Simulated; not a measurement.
# Quasiparticle gap of Na2CaMgP2O8 (P-3m1), part 3 of 3

Aim: the quasiparticle gap of Na2CaMgP2O8 (P-3m1), starting from LDA.

LDA, then G0W0 on it, plane waves, PAW. Known limits of the many-body steps: finite bands, screening cutoff and k mesh; no spin-orbit coupling in G0W0.

So far. Step 3 (Bands along the symmetry lines): Over mesh and path the gap is 3.028 eV, from k = (0.150, 0.000, 0.000) to k = Γ. The least direct gap found is 3.068 eV, at k = Γ. The pressure in this cell is -6 GPa; the cell is kept.

In doubt: masses and optical values from hybrid runs of this build are listed as unsure (in some of the runs), which bears on the screening that GW takes from such a start.

## 4. One-shot GW

G0W0 replaces the xc potential by a self-energy built once from the orbitals of the start. Levels are corrected in the window of bands that the input names, at points of the mesh.

This step: G0W0 on LDA, plane waves, PAW.

input.yaml

```yaml
crystal:
  lattice:
    - [5.309, 0.0, 0.0]
    - [-2.6545, 4.5977288687, 0.0]
    - [0.0, 0.0, 7.237]
  atoms:
    - { symbol: Na, position: [0.3333333333, 0.6666666667, 0.7042996018] }
    - { symbol: Na, position: [0.6666666667, 0.3333333333, 0.2957003982] }
    - { symbol: Ca, position: [0.0, 0.0, 0.5] }
    - { symbol: Mg, position: [0.0, 0.0, 0.0] }
    - { symbol: P, position: [0.3333333333, 0.6666666667, 0.1970762484] }
    - { symbol: P, position: [0.6666666667, 0.3333333333, 0.8029237516] }
    - { symbol: O, position: [0.3333333333, 0.6666666667, -0.0106699007] }
    - { symbol: O, position: [0.6666666667, 0.3333333333, 1.0106699007] }
    - { symbol: O, position: [0.174395379, 0.825604621, 0.271664958] }
    - { symbol: O, position: [0.174395379, 0.3487907579, 0.271664958] }
    - { symbol: O, position: [0.6512092421, 0.825604621, 0.271664958] }
    - { symbol: O, position: [0.825604621, 0.174395379, 0.728335042] }
    - { symbol: O, position: [0.3487907579, 0.174395379, 0.728335042] }
    - { symbol: O, position: [0.825604621, 0.6512092421, 0.728335042] }
kpoints:
  mp_grid: { grid: [6, 6, 2] }
hamiltonian:
  xc: lda
scf:
  occupations: { method: fixed }
gw:
  n_empty_bands: 811
  ecut_chi: 160.0
  qp_bands: [v4, c4]
  qp_kpoints: band_edges
  screening: { model: contour_deformation }
```

Started as:

```sh
dft run input.yaml --threads 3 --pin off --max-ram 92160MiB --backend cuda --events-out ev --progress --plain --runs-dir out --devices 1 --max-vram 13GiB  # rebuilt from the run's record
```

Numbers of over 12 decimals in the logs are rounded to 6 here.

The log of the run:

```text
GPUs: using 1 of 1 available (devices: 1).
[...]
GPU FFT provider: cuFFT
GPU libraries: cuBLAS 13.8.2, cuFFT 12.4.0, cuSOLVER 12.3.4
Crystal: 14 atoms, lattice volume = 176.650 Å³
Basis set: ecut = 420 eV, 3439 PW (Γ)
Bands: 62, of which v1, the nominal top of the filled ones, is band 48 counted from 1 (47 counted from 0)
Symmetry: 12 space group operations
[...]
k-points: 14 of 72
[...]
GPU buffer pool allocated for 64800 grid points (all kernels)
[...]
SCF iter   1: F=—  HF=-12515.358380 eV  |F-HF|=—  |Δ(HF+E_count)|=         —  Δρ=1.40e-2  dr2=3.00e-1  ethr=1.77e-3  ⟨swp⟩=5.3  Hψ=3428  notcnv=0  defer=166
[...]
SCF iter   8: F=-12515.264751 eV  HF=-12515.264751 eV  |F-HF|=2.36e-9  |Δ(HF+E_count)|=   4.60e-9  Δρ=2.98e-6  dr2=1.73e-8  ethr=1.04e-10  ⟨swp⟩=19.5  Hψ=5915  notcnv=0
SCF 1 converged in 8 iterations: F = -12515.264751 eV  dr2 = 1.73e-8
[...]
the band table was solved once the SCF had ended and its energy, with any forces and stress, was formed, with the checks that follow a solve (3631 applications of the Hamiltonian). They found nothing against the state; the energy, forces and stress were not computed again (output.eigenvalues in the input reference)
[...]
G₀W₀ screening: q 1/14
[... further progress lines ...]
SCF converged after 8 iterations
Free energy (F): -12515.264751 eV
[...]
Internal energy: -12515.264751 eV  (E = F + TS)
E sigma→0 (E₀):  -12515.264751 eV
Fermi energy:    4.392538 eV
[...]
--- Band table (eV; the first three rows and the last of 14) ---
  k-point 0: bands = [... 44 lower, 4.2921, 4.3519, 4.3538, 4.3538, 7.4214, 9.7488, 10.6869, 10.6869, ... 10 higher]
  k-point 1: bands = [... 44 lower, 4.3046, 4.3120, 4.3120, 4.3396, 8.4520, 8.7163, 10.5366, 10.5366, ... 10 higher]
  k-point 2: bands = [... 44 lower, 4.1192, 4.1751, 4.2325, 4.3925, 7.7578, 9.9234, 10.5137, 10.8332, ... 10 higher]
  k-point 13: bands = [... 44 lower, 4.0215, 4.0286, 4.0286, 4.1003, 9.7086, 10.1246, 10.1246, 10.8679, ... 10 higher]
--- G₀W₀: contour deformation, 6 samples at zero and on the imaginary axis and 2 off it, 72 q-points, 811 empty bands' worth ---
  eigenvalues of the whole cell's RPA ε∞ on this k-mesh (on a slab, of 1 + 4πα/V) = 2.6877, 2.6877, 2.7566; static W/v taken at q = 0 is 0.365527
  gw.qp_kpoints: band_edges: 14 of 14 stored k-points solved, in 1 pass; an edge of the gap read off the rows below is read off those points alone
    ik  band        ε_KS         Σx   Σc(E_QP)       V_xc       Z   E_QP_lin       E_QP  E_QP is
     0    45      4.2921   -26.4826     4.2148   -20.9529  0.7754     2.9559     2.9773  root
     0    46      4.3519   -26.5967     4.2156   -21.0765  0.7754     3.0264     3.0473  root
     0    47      4.3538   -26.0217     4.1173   -20.5776  0.7727     3.0027     3.0269  root
     0    48      4.3538   -26.0217     4.1173   -20.5776  0.7727     3.0027     3.0269  root
     0    49      7.4214    -6.1159    -3.4082   -10.7645  0.8542     8.6734     8.6618  root
     0    50      9.7488    -7.2970    -3.9728   -12.9512  0.8328    11.4611    11.4302  root
     0    51     10.6869    -7.1082    -4.6544   -14.0416  0.8308    13.0332    12.9659  root
     0    52     10.6869    -7.1082    -4.6544   -14.0416  0.8308    13.0332    12.9659  root
     1    45      4.3046   -26.5078     4.2142   -20.9802  0.7754     2.9700     2.9913  root
     1    46      4.3120   -25.9364     4.1124   -20.5082  0.7722     2.9723     2.9962  root
     1    47      4.3120   -25.9364     4.1124   -20.5082  0.7722     2.9723     2.9962  root
     1    48      4.3396   -26.5700     4.2161   -21.0472  0.7754     3.0119     3.0329  root
     1    49      8.4520    -7.4407    -3.5757   -12.3701  0.8398     9.8216     9.8057  root
     1    50      8.7163    -6.9186    -3.4015   -11.7439  0.8454    10.1575    10.1401  root
     1    51     10.5366    -6.5563    -4.5781   -13.3181  0.8353    12.7785    12.7203  root
     1    52     10.5366    -6.5563    -4.5781   -13.3181  0.8353    12.7785    12.7203  root
     2    45      4.1192   -26.1489     4.1793   -20.6463  0.7746     2.7732     2.7959  root
     2    46      4.1751   -26.2168     4.1794   -20.7128  0.7745     2.8279     2.8506  root
     2    47      4.2325   -25.7397     4.1041   -20.2982  0.7725     2.8699     2.8951  root
     2    48      4.3925   -26.2310     4.1526   -20.7617  0.7730     3.0527     3.0759  root
     2    49      7.7578    -6.4485    -3.3934   -11.1098  0.8508     9.0382     9.0257  root
     2    50      9.9234    -7.4484    -3.9488   -13.0619  0.8304    11.6193    11.5880  root
     2    51     10.5137    -6.7305    -4.4342   -13.2805  0.8347    12.6840    12.6296  root
     2    52     10.8332    -7.2498    -4.7079   -14.2745  0.8288    13.2225    13.1500  root
     3    45      4.1275   -26.1664     4.1901   -20.6488  0.7744     2.7772     2.8001  root
     3    46      4.1896   -26.2949     4.2077   -20.7634  0.7748     2.8437     2.8660  root
     3    47      4.2683   -25.8890     4.1249   -20.4377  0.7720     2.9173     2.9420  root
     3    48      4.3365   -26.0504     4.1359   -20.5975  0.7728     2.9961     3.0196  root
     3    49      8.7179    -7.6255    -3.5923   -12.5983  0.8369    10.1156    10.0983  root
     3    50      8.8999    -6.7954    -3.4501   -11.6863  0.8450    10.3592    10.3407  root
     3    51     10.3999    -6.3972    -4.4047   -12.8674  0.8375    12.5154    12.4654  root
     3    52     10.7142    -6.8042    -4.6364   -13.6759  0.8325    13.0136    12.9496  root
     4    45      3.8788   -25.9699     4.2321   -20.3831  0.7740     2.4994     2.5240  root
     4    46      4.0314   -25.4325     4.1343   -19.9376  0.7713     2.6433     2.6709  root
     4    47      4.1481   -26.0191     4.1351   -20.5590  0.7731     2.7997     2.8232  root
     4    48      4.3566   -26.1249     4.1521   -20.6531  0.7724     3.0131     3.0368  root
     4    49      8.5162    -6.6610    -3.5052   -11.5276  0.8450     9.8937     9.8775  root
     4    50     10.2027    -7.1807    -3.8074   -12.5179  0.8304    11.7597    11.7324  root
     4    51     10.2397    -6.6627    -4.1924   -12.7907  0.8368    12.2181    12.1753  root
     4    52     11.1639    -7.6419    -4.8890   -14.9790  0.8238    13.6986    13.6120  root
[...]
12    49      9.3985    -6.8956    -3.8391   -12.2582  0.8338    10.9470    10.9220  root
    12    50     10.0989    -6.1873    -3.8144   -11.6148  0.8416    11.7398    11.7119  root
    12    51     10.0989    -6.1873    -3.8144   -11.6148  0.8416    11.7398    11.7119  root
    12    52     11.2476    -8.0080    -4.6117   -14.7725  0.8190    13.4665    13.4004  root
    13    45      4.0215   -25.7578     4.1623   -20.2436  0.7716     2.6434     2.6696  root
    13    46      4.0286   -25.5433     4.1234   -20.0727  0.7717     2.6551     2.6814  root
    13    47      4.0286   -25.5433     4.1234   -20.0727  0.7717     2.6551     2.6814  root
    13    48      4.1003   -25.6350     4.1919   -20.0768  0.7699     2.7056     2.7340  root
    13    49      9.7086    -7.9073    -3.7816   -13.1972  0.8255    11.2424    11.2168  root
    13    50     10.1246    -6.1051    -3.8228   -11.5556  0.8418    11.7808    11.7523  root
    13    51     10.1246    -6.1051    -3.8228   -11.5556  0.8418    11.7808    11.7523  root
    13    52     10.8679    -6.7255    -4.5152   -13.3033  0.8312    12.9863    12.9305  root
```

Wall time 2.1 min (1 × NVIDIA H100 80GB HBM3 (shared by 6 runs) with 3 threads of AMD EPYC 7R13 (Zen 3), shared host); peak memory 3.5 GiB.

Numbers from this step:

```
bands summed                                    : 859
RPA ε∞ on this mesh (eigenvalues)               : 2.688, 2.688, 2.757
plane waves in the screening matrix             : 807
q-points in the mesh                            : 72
G0W0 gap over the corrected points              : 5.586 eV
k of the valence top                            : 0, 0.1667, 0
k of the conduction bottom                      : 0, 0, 0
starting gap on the mesh                        : 3.029 eV
Z at the valence top                            : 0.7730
Z at the conduction bottom                      : 0.8542
least direct G0W0 gap over the corrected points : 5.614 eV
```

Over all 14 irreducible mesh points the G0W0 gap is 5.586 eV, from k = (0.000, 0.167, 0.000) to k = Γ. The LDA gap of this run on the mesh is 3.029 eV. The two states that bound the G0W0 gap lie that far apart at the start, so the correction of the gap is 5.586 − 3.029 = +2.557 eV. The start of this run differs from the step before in mesh (6×6×4 and 6×6×2).

Labels follow the order of the start: v1 is the top filled band, c1 the lowest empty one; levels that stay degenerate share a row, the window can cut a multiplet, doubted levels are not marked in this list, bands outside the window were not corrected, and the list may be a part of the corrected levels. Levels before and after the correction, in eV, zero at the valence-band top of each column:

|  | conduction bottom | valence top |
| --- | --- | --- |
| Kohn-Sham | 3.03 | 0.00 |
| G0W0 | 5.59 | 0.00 |

|  | level | occupation | energy (eV) |
| --- | --- | --- | --- |
| Kohn-Sham | Γ v3 | 2 | -0.041 |
| Kohn-Sham | Γ v2-v1 | 2 | -0.039 |
| Kohn-Sham | Γ c1 | 0 | 3.029 |
| Kohn-Sham | Γ c2 | 0 | 5.356 |
| Kohn-Sham | Γ c3 | 0 | 6.294 |
| Kohn-Sham | (0 0.167 0) v3 | 2 | -0.217 |
| Kohn-Sham | (0 0.167 0) v2 | 2 | -0.160 |
| Kohn-Sham | (0 0.167 0) v1 | 2 | 0.000 |
| Kohn-Sham | (0 0.167 0) c1 | 0 | 3.365 |
| Kohn-Sham | (0 0.167 0) c2 | 0 | 5.531 |
| Kohn-Sham | (0 0.167 0) c3 | 0 | 6.121 |
| G0W0 | Γ v3 | 2 | -0.029 |
| G0W0 | Γ v2-v1 | 2 | -0.049 |
| G0W0 | Γ c1 | 0 | 5.586 |
| G0W0 | Γ c2 | 0 | 8.354 |
| G0W0 | Γ c3 | 0 | 9.890 |
| G0W0 | (0 0.167 0) v3 | 2 | -0.225 |
| G0W0 | (0 0.167 0) v2 | 2 | -0.181 |
| G0W0 | (0 0.167 0) v1 | 2 | 0.000 |
| G0W0 | (0 0.167 0) c1 | 0 | 5.950 |
| G0W0 | (0 0.167 0) c2 | 0 | 8.512 |
| G0W0 | (0 0.167 0) c3 | 0 | 9.554 |

The parts of the quasiparticle energy for the two states that bound the G0W0 gap, in eV on the run's own scale (QP = start + Σx + Σc − Vxc, with Σc at the quasiparticle energy):

| edge | k | band | start | Σx | Σc | Vxc | Z | QP |
| --- | --- | --- | --- | --- | --- | --- | --- | --- |
| valence top | (0.000, 0.167, 0.000) | 48 | 4.393 | −26.231 | 4.153 | −20.762 | 0.773 | 3.076 |
| conduction bottom | Γ | 49 | 7.421 | −6.116 | −3.408 | −10.764 | 0.854 | 8.662 |

## 5. Side by side

Each gap is the least one over the points named; times are wall times on shared hosts, not benchmarks. A G0W0 time includes the run's own self-consistent start. Rows marked * are further runs, not shown as steps, whose inputs differ from the G0W0 step on the same start in the columns given; solver thresholds can differ too.

| level | mesh | files, cutoff | bands summed, screening | points | gap (eV) | valence top | conduction bottom | least direct gap (eV) | time |
| --- | --- | --- | --- | --- | --- | --- | --- | --- | --- |
| LDA | 6×6×4 | soft_2 PAW, 420 eV | - | mesh and path | 3.028 | (0.150, 0.000, 0.000) | Γ | 3.068 | 13 s |
| G0W0@LDA* | 6×6×2 | soft_2 PAW, 420 eV | 181, 48 eV | all 14 irreducible mesh points | 5.294 | (0.000, 0.167, 0.000) | Γ | 5.312 | 32 s |
| G0W0@LDA* | 6×6×2 | soft_2 PAW, 420 eV | 425, 96 eV | all 14 irreducible mesh points | 5.354 | (0.000, 0.167, 0.000) | Γ | 5.375 | 56 s |
| G0W0@LDA | 6×6×2 | soft_2 PAW, 420 eV | 859, 160 eV | all 14 irreducible mesh points | 5.586 | (0.000, 0.167, 0.000) | Γ | 5.614 | 2.1 min |
| G0W0@LDA* | 3×3×2 | soft_2 PAW, 420 eV | 425, 96 eV | all 6 irreducible mesh points | 5.382 | Γ | Γ | 5.382 | 13 s |
| G0W0@LDA* | 6×6×2 | soft_2 PAW, 420 eV | 425, 96 eV, plasmon pole | all 14 irreducible mesh points | 5.363 | (0.000, 0.167, 0.000) | Γ | 5.374 | 83 s |

## 6. Results

| Item | Value |
| --- | --- |
| LDA gap over mesh and path | 3.028 eV, from k = (0.150, 0.000, 0.000) to k = Γ |
| G0W0@LDA gap over all 14 irreducible mesh points | 5.586 eV, from k = (0.000, 0.167, 0.000) to k = Γ |
| GW settings | 6×6×2 mesh, 811 empty bands, screening to 160 eV |
| known limits | finite bands, screening cutoff and k mesh; no spin-orbit coupling in G0W0 |

Over all 14 irreducible mesh points the G0W0 gap is 5.586 eV, from k = (0.000, 0.167, 0.000) to k = Γ. The LDA gap of this run on the mesh is 3.029 eV. The two states that bound the G0W0 gap lie that far apart at the start, so the correction of the gap is 5.586 − 3.029 = +2.557 eV. The valence state moves by 3.076 − 4.393 = −1.317 eV and the conduction state by 8.662 − 7.421 = +1.241 eV, on the run's own scale; with 181 bands the edge states move by −0.883 and +1.382 eV, so the split between the edges depends on the bands and cutoff. Over mesh and path, LDA puts the valence top at k = (0.150, 0.000, 0.000), where no G0W0 correction was computed. The G0W0 gap over the whole zone is therefore not known from this run; at its settings it can only be equal to or under the 5.586 eV found, and no correction is carried over from another point. For the start itself the gap is 3.028 eV over mesh and path and 3.029 eV on the mesh of the G0W0 run, in runs that differ in mesh (6×6×4 and 6×6×2). From 181 bands and 48 eV to 859 bands and 160 eV the gap moves by 5.586 − 5.294 = +0.292 eV (rung by rung 5.294, 5.354, 5.586 eV); bands and screening cutoff rise together, so their parts are not told apart. A line in one over the bands through the two highest rungs gives 5.586 + (5.586 − 5.354) × 425 / (859 − 425) = 5.813 eV, and through the pair below 5.354 + (5.354 − 5.294) × 181 / (425 − 181) = 5.399 eV. The two differ by 0.414 eV, not under the 0.030 eV asked, so the law does not hold well over these rungs and the limit is not known. With the 3×3×2 mesh in place of the 6×6×2 mesh and all else as in the G0W0@LDA row with 425 bands, the gap differs by 5.382 − 5.354 = +0.028 eV, and that of the start by 3.064 − 3.029 = +0.035 eV; an edge lies at another k point, so this need not be the shift of one pair of states. With the plasmon pole model in place of the contour deformation model and all else as in the G0W0@LDA row with 425 bands, the gap differs by 5.363 − 5.354 = +0.009 eV. G0W0 on other starts in this series, not shown as steps and not all at these settings: 5.708 eV on r2SCAN (6×6×2, soft_2 PAW, 425 bands, 96 eV) and 6.133 eV on HSE06 (6×6×2, soft_2 PAW, 425 bands, 96 eV). The G0W0 runs are scalar-relativistic. G0W0@LDA runs of this series with other atomic data on the same mesh, not shown as steps, give 5.353 eV (hard PAW, 930 eV, 425 bands, screening to 96 eV; the table's row with the same empty bands and screening cutoff has 5.354 eV); where bands and cutoffs differ too, the part of the files is not isolated.

[Paths, hosts, dates, memory and timing lines, banners, echoed tables and standing remarks are left out of the program output.]

[Logs are printed without paths, hosts, clocks, repeated set-up lines and the standing remarks that a program may print on its own settings, such as how far it seeks lower states.]

[Runs of the session that timed out or met a known fault of the program may be left out.]

[Cells called generated may have been cut or substituted from an entry of the Crystallography Open Database or the Materials Project.]

[Hosts, paths, dates, database ids (printed as entryN), source tags and the programs' standing remarks are cut or masked in the printed files.]

[Where an RPA ε∞ is given, it is that of the G0W0 mesh and is not shown converged in it. Names of k-points follow the symmetry that the program found, which can be lower than the space group named. Band edges on a path are those of the sampled points; other points can move an edge, and change direct to indirect where valleys lie close.]

[Hybrid gaps are those of their k-mesh and are not shown converged in it.]
